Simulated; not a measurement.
# Collinear magnetic orders of Mn2Sb, part 2 of 2

A self-consistent run ends on one state, which hangs on the start. Several orders of Mn2Sb are therefore started and their energies compared.

Plane-wave spin-polarised DFT; first run at PBEsol; each input names its own settings.

So far, largest site moment (μB): step 2 (start 1: ferro ++++) 3.57; step 3 (run 2 (antiferro ++−−)) 3.71; step 4 (run 3 (antiferro +−+−)) 3.59; step 5 (start 4: antiferro q=(1/2,1/2,0) +−+−+−+−) 3.60.

### Step 6. Start 5: antiferro q=(0,0,1/2) +−+−+−−+

Level of this step: PBEsol; plane-wave spin-polarised DFT, collinear, default PAW files, self-consistent single point.

The density is converged from the given moments; the state reached depends on that start.

This order needs a doubled cell of 12 atoms.

This run holds the same structure in another cell (a 8.156 → 4.078 Å, b 5.767 → 4.078 Å, c 6.557 → 13.114 Å, γ 45.0 → 90.0°).

Contents of input.yaml:

```yaml
crystal:
  lattice:
    - [4.078, 0.0, 0.0]
    - [0.0, 4.078, 0.0]
    - [0.0, 0.0, 13.114]
  atoms:
    - { symbol: Mn, position: [0.0, 0.0, 0.0], spin: 3.5 }
    - { symbol: Mn, position: [0.0, 0.0, 0.5], spin: -3.5 }
    - { symbol: Mn, position: [0.5, 0.5, 0.0], spin: 3.5 }
    - { symbol: Mn, position: [0.5, 0.5, 0.5], spin: -3.5 }
    - { symbol: Mn, position: [0.5, 0.0, 0.14485], spin: 3.5 }
    - { symbol: Mn, position: [0.5, 0.0, 0.64485], spin: -3.5 }
    - { symbol: Mn, position: [0.0, 0.5, 0.35515], spin: -3.5 }
    - { symbol: Mn, position: [0.0, 0.5, 0.85515], spin: 3.5 }
    - { symbol: Sb, position: [0.5, 0.0, 0.36035] }
    - { symbol: Sb, position: [0.5, 0.0, 0.86035] }
    - { symbol: Sb, position: [0.0, 0.5, 0.13965] }
    - { symbol: Sb, position: [0.0, 0.5, 0.63965] }
magnetization:
  spin_polarized: true
kpoints:
  mp_grid: { grid: [10, 10, 3] }
hamiltonian:
  xc: pbesol
scf:
  occupations: { method: fermi_dirac, width: 0.15 }
  lower_state_search: "off"
checkpoint:
  write: ground.run
  compress: false
  write_wavefunctions: false
  write_every: 100000
```

Started as:

```
dft run input.yaml --threads 8 --pin off --max-ram 15360MiB --backend cpu --events-out ev --progress --plain --runs-dir out
```

Numbers of over 12 decimals in the logs are rounded to 6 here.

The log of the run:

```text
[...]
Crystal: 12 atoms, lattice volume = 218.087 Å³
Basis set: ecut = 420 eV, 4251 PW (Γ)
Bands: 127, of which v1, the nominal top of the filled ones, is band 90 counted from 1 (89 counted from 0)
Symmetry: 16 space group operations
[...]
k-points: 42 of 300
[...]
Starting moments: Σ|m| = 28 μB on 8 of 12 sites
[...]
Free energy (F): -56579.872517 eV
[...]
Internal energy: -56578.971072 eV  (E = F + TS)
E sigma→0 (E₀):  -56579.421794 eV
Entropy (-TS):   -0.901445 eV (-75.120 meV/atom)
Fermi energy:    13.562508 eV
[...]
[key lines of the parts left out:]
SCF converged after 16 iterations
Magnetization: 0.0000 μB (90.0000 up, 90.0000 down)
```

Run time: 11 s. Hardware: 8 threads of Arm Neoverse V2, shared host; peak memory 2.2 GiB; 86 s of CPU time.

The run ends antiferromagnetic, with moments up to 3.55 μB, 4.61 meV an atom above the first run in free energy.

### Step 7. Order 6, typed as antiferro q=(0,1/2,0) +−+−+−+−

The cell is doubled to 12 atoms to hold this order.

This run holds the same structure in another cell (b 4.078 → 8.156 Å, c 13.114 → 6.557 Å).

input.yaml, the sections that differ from step 6:

```yaml
crystal:
  lattice:
    - [4.078, 0.0, 0.0]
    - [0.0, 8.156, 0.0]
    - [0.0, 0.0, 6.557]
  atoms:
    - { symbol: Mn, position: [0.0, 0.0, 0.0], spin: 3.5 }
    - { symbol: Mn, position: [0.0, 0.5, 0.0], spin: -3.5 }
    - { symbol: Mn, position: [0.5, 0.25, 0.0], spin: 3.5 }
    - { symbol: Mn, position: [0.5, 0.75, 0.0], spin: -3.5 }
    - { symbol: Mn, position: [0.5, 0.0, 0.2897], spin: 3.5 }
    - { symbol: Mn, position: [0.5, 0.5, 0.2897], spin: -3.5 }
    - { symbol: Mn, position: [0.0, 0.25, 0.7103], spin: 3.5 }
    - { symbol: Mn, position: [0.0, 0.75, 0.7103], spin: -3.5 }
    - { symbol: Sb, position: [0.5, 0.0, 0.7207] }
    - { symbol: Sb, position: [0.5, 0.5, 0.7207] }
    - { symbol: Sb, position: [0.0, 0.25, 0.2793] }
    - { symbol: Sb, position: [0.0, 0.75, 0.2793] }
kpoints:
  mp_grid: { grid: [10, 5, 6] }
# magnetization, hamiltonian, scf, checkpoint: as in step 6
```

The log of the run:

```text
[...]
Crystal: 12 atoms, lattice volume = 218.087 Å³
Basis set: ecut = 420 eV, 4243 PW (Γ)
Bands: 127, of which v1, the nominal top of the filled ones, is band 90 counted from 1 (89 counted from 0)
Symmetry: 4 space group operations
[...]
k-points: 96 of 300
[...]
Starting moments: Σ|m| = 28 μB on 8 of 12 sites
[...]
Free energy (F): -56579.969474 eV
[...]
Internal energy: -56579.136189 eV  (E = F + TS)
E sigma→0 (E₀):  -56579.552832 eV
Entropy (-TS):   -0.833285 eV (-69.440 meV/atom)
Fermi energy:    13.605126 eV
[...]
[key lines of the parts left out:]
SCF converged after 17 iterations
Magnetization: 0.0000 μB (90.0000 up, 90.0000 down)
```

It took 34 s on 8 threads; peak memory 3.5 GiB; 4.2 min of CPU time.

The run ends antiferromagnetic, with moments up to 3.59 μB, 3.47 meV an atom below the first run in free energy.

### Step 8. Energies of the orders

Lowest of the starts tried; no proof of the ground state. Ranking, by row:

```tsv
typed order	final state	order kept	energy over the lowest (meV an atom)	energy (meV a magnetic atom)	largest moment (μB)	net moment (μB a cell)	atoms
antiferro ++--	ferrimagnetic	yes	0	0	3.706	-2.4	6
antiferro +-+-	antiferromagnetic	yes	46.67	70	3.586	0	6
antiferro q=(0,1/2,0) +-+-+-+-	antiferromagnetic	yes	58.02	87.03	3.586	0	12
antiferro q=(1/2,1/2,0) +-+-+-+-	antiferromagnetic	yes	59.18	88.77	3.6	0	12
ferro ++++	ferromagnetic	yes	61.49	92.23	3.571	12.54	6
antiferro q=(0,0,1/2) +-+-+--+	antiferromagnetic	yes	66.1	99.15	3.55	0	12
```

### Step 9. Do the couplings give these energies?

Couplings from a run on the lowest state (constrained moments), the nearest shells, then any above a tenth of the largest J:

```tsv
pair	distance (Å)	mean J (meV)	range within the shell (meV)
Mn–Mn	2.79	-5.90	0
Mn–Mn	2.88	-29.4	0
Mn–Mn	3.99	0.864	0
Mn–Mn	4.08	0.554	7.8
Mn–Mn	4.77	-3.70	0
Mn–Mn	4.94	-4.05	0
Mn–Mn	5.08	-4.38	0
Mn–Mn	5.77	0.936	6.3
Mn–Mn	6.56	-2.52	4.5
```

With E = −Σ J e·e over ordered pairs, summed pair by pair out to 8.65 Å, the orders cost (meV a magnetic atom):

```tsv
typed order	self-consistent	from the couplings
antiferro ++--	0.0	0.0
antiferro +-+-	70.0	-62.0
antiferro q=(0,1/2,0) +-+-+-+-	87.0	15.0
antiferro q=(1/2,1/2,0) +-+-+-+-	88.8	9.4
ferro ++++	92.2	132.7
antiferro q=(0,0,1/2) +-+-+--+	99.2	103.5
```

### Step 10. Summary of results

| Item | Value |
| --- | --- |
| lowest state found | ferrimagnetic (typed antiferro ++−−) |
| largest site moment in that state | 3.71 μB |
| net moment a cell in that state | -2.4 μB |
| next state | antiferromagnetic, 70.0 meV a magnetic atom higher |

What this shows: Of the runs that finished, the ferrimagnetic state from the start «antiferro ++−−» lies lowest, with moments up to 3.71 μB, 70 meV a magnetic atom below the next, an antiferromagnetic state. A coupling run on the lowest state with moments reads a negative rotation (-621 meV a cell at q = (0.00, 0.10, -0.50) of its cell, a point of a coarse mesh), so another order, collinear or not, may lie lower; for orders in the ranking the self-consistent energies outweigh this reading. The couplings rank the orders otherwise than the self-consistent runs; why was not tested. These are free energies at a smearing of 0.15 eV; extrapolated to zero width the step to the next state is 83.0 meV a magnetic atom.

What this leaves open: Only free energies at a smearing of 0.15 eV are compared; with states at the Fermi level the differences shift at zero width. Only 6 distinct end states were reached, which is no proof of the ground state: further patterns and wavevectors are not in the ranking. The cell is a database entry; whether it is the phase that this substance takes at low temperature was not checked, so the results belong to this structure alone. The program's own search for lower states was off in the run that this rests on.

[Logs and program files are shortened in this print: banners, set-up blocks, solver, clock and traceback lines can be left out without a mark of their own.]

[Logs are printed without paths, hosts, clocks, repeated set-up lines and the standing remarks that a program may print on its own settings, such as how far it seeks lower states.]

[Hosts, paths, dates, database ids (printed as entryN), source tags and the programs' standing remarks are cut or masked in the printed files.]

[Where a cell is said to come from a database of computed structures, the database is the Materials Project.]
